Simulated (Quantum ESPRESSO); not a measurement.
# Calculated records

## TaC (Fm-3m): zone-centre phonons

The structure is cubic, space group Fm-3m (No. 225). The conventional cell has a = 4.406 Å, b = 4.406 Å, c = 4.406 Å, α = 90.00°, β = 90.00°, γ = 90.00°. Ta has 6 C at 2.20 Å nearest. C has 6 Ta at 2.20 Å nearest. Farther neighbours are not listed.

```
method                                                                 : DFT LDA, scalar-relativistic, plane waves, PseudoDojo norm-conserving pseudopotentials
program                                                                : Quantum ESPRESSO 7.5
settings of one run                                                    : cutoff 82 Ry, 14×14×14 k-mesh, Marzari-Vanderbilt occupations, smearing width 0.02 Ry, response threshold 1.00e-18, q point (0, 0, 0)
notes                                                                  : The database entry behind the starting cell differs from later determinations by our own check (0.1 to 0.3 % short, probably kX units). These are harmonic frequencies at zero temperature: anharmonic shifts and linewidths and thermal expansion are left out. Spin-orbit coupling is left out, which can matter for the heavy elements here. In a metal the frequencies hang on the k mesh and the smearing, most of all near Kohn anomalies. The runs are without spin polarisation, although the cell has an odd electron count or an open d or f shell, so a magnetic state was not tested.
space group after relaxation                                           : Fm-3m
volume per atom                                                        : 10.7 Å³
highest optical zone-centre mode (no LO-TO term)                       : 573.6 cm⁻¹
imaginary optical modes at the zone centre (no q mesh in this session) : none
```

At the LDA level the optical modes of TaC (Fm-3m) at the zone centre lie at 574 cm⁻¹. Left out of this account: PBE with PseudoDojo NC, since it is gradient-corrected and no frozen-mode check or second program bears its response out; PBEsol with PseudoDojo NC, since it is gradient-corrected and no frozen-mode check or second program bears its response out. What is said of the levels holds for those shown.

### PbS (Galena): zone-centre phonons

It takes space group Fm-3m (No. 225, cubic). The conventional cell has a = 5.846 Å, b = 5.846 Å, c = 5.846 Å, α = 90.00°, β = 90.00°, γ = 90.00°. Pb has 6 S at 2.92 Å nearest. S has 6 Pb at 2.92 Å nearest. Farther neighbours and most contacts between anions are not listed.

```
Pb S
1.0
     0.00000    2.92319    2.92319
     2.92319    0.00000    2.92319
     2.92319    2.92319    0.00000
Pb S
1 1
Direct
  0.00000 0.00000 0.00000
  0.50000 0.50000 0.50000
```

```
method                                                                 : DFT LDA, scalar-relativistic, plane waves, PseudoDojo norm-conserving pseudopotentials
program                                                                : Quantum ESPRESSO 7.5
settings of one run                                                    : cutoff 56 Ry, 10×10×10 k-mesh, Gaussian occupations, smearing width 0.002 Ry, response threshold 1.00e-18, q point (0, 0, 0)
notes                                                                  : The database entry behind the starting cell differs from later determinations by our own check (about 0.1 % short). Left out of this account: PBE with PseudoDojo NC, since it is gradient-corrected and no frozen-mode check or second program bears its response out; PBEsol with PseudoDojo NC, since it is gradient-corrected and no frozen-mode check or second program bears its response out. What is said of the levels holds for those shown. These are harmonic frequencies at zero temperature: anharmonic shifts and linewidths and thermal expansion are left out. Spin-orbit coupling is left out, which can matter for the heavy elements here.
space group after relaxation                                           : Fm-3m
volume per atom                                                        : 25.0 Å³
gap on the k-mesh                                                      : 0.0780 eV
highest optical zone-centre mode (no LO-TO term)                       : 57.4 cm⁻¹
imaginary optical modes at the zone centre (no q mesh in this session) : none
```

At the LDA level the optical modes of PbS (Galena) at the zone centre lie at 57 cm⁻¹. The gap of the first level, 0.078 eV, is of the size of the smearing, so its band edges are partly filled; its soft modes are unreliable, and so are shifts counted from them.

Wall times in the study that this comes from, which may hold more runs than are used here (LDA, 2 atoms), on shared hosts:

| program | run | formula | k-mesh | cutoff | hardware | wall time |
| --- | --- | --- | --- | --- | --- | --- |
| Quantum ESPRESSO's pw.x | SCF | PbS | 6×6×6 | 56 Ry | 4 MPI ranks of Intel Xeon at 2.50GHz (Skylake/Cascade Lake) | 9.5 s |
| Quantum ESPRESSO's pw.x | cell relaxation | PbS | 10×10×10 | 67 Ry | 4 MPI ranks of Intel Xeon at 2.50GHz (Skylake/Cascade Lake) | 4.8 min |
| Quantum ESPRESSO's pw.x | SCF | PbS | 10×10×10 | 56 Ry | 4 MPI ranks of Intel Xeon at 2.50GHz (Skylake/Cascade Lake) | 36 s |
| Quantum ESPRESSO's ph.x | phonons by linear response | PbS | 10×10×10 | 56 Ry | 4 MPI ranks of Intel Xeon at 2.50GHz (Skylake/Cascade Lake) | 4.8 min |
| Quantum ESPRESSO's dynmat.x | zone-centre modes, IR and Raman | PbS | 10×10×10 | 56 Ry | 1 thread of Intel Xeon at 2.50GHz (Skylake/Cascade Lake) | 0.92 s |
| Quantum ESPRESSO's pw.x | SCF | TaC | 8×8×8 | 82 Ry | 4 MPI ranks of Intel Xeon at 2.50GHz (Skylake/Cascade Lake) | 16 s |
| Quantum ESPRESSO's pw.x | cell relaxation | TaC | 14×14×14 | 98 Ry | 4 MPI ranks of Intel Xeon at 2.50GHz (Skylake/Cascade Lake) | 6 min |
| Quantum ESPRESSO's pw.x | SCF | TaC | 14×14×14 | 82 Ry | 4 MPI ranks of Intel Xeon at 2.50GHz (Skylake/Cascade Lake) | 77 s |
| Quantum ESPRESSO's ph.x | phonons by linear response | TaC | 14×14×14 | 82 Ry | 4 MPI ranks of Intel Xeon at 2.50GHz (Skylake/Cascade Lake) | 7 min |
| Quantum ESPRESSO's dynmat.x | zone-centre modes, IR and Raman | TaC | 14×14×14 | 82 Ry | 1 thread of Intel Xeon at 2.50GHz (Skylake/Cascade Lake) | 0.99 s |

Each time is that of one step. Some steps read the files of earlier runs, which need not all be listed here.

[Host names and launcher messages were left out of these logs when they were recorded.]

[Logs are printed without paths, hosts, clocks, repeated set-up lines and the standing remarks that a program may print on its own settings, such as how far it seeks lower states.]

[Hosts, paths, dates, database ids (printed as entryN), source tags and the programs' standing remarks are cut or masked in the printed files.]
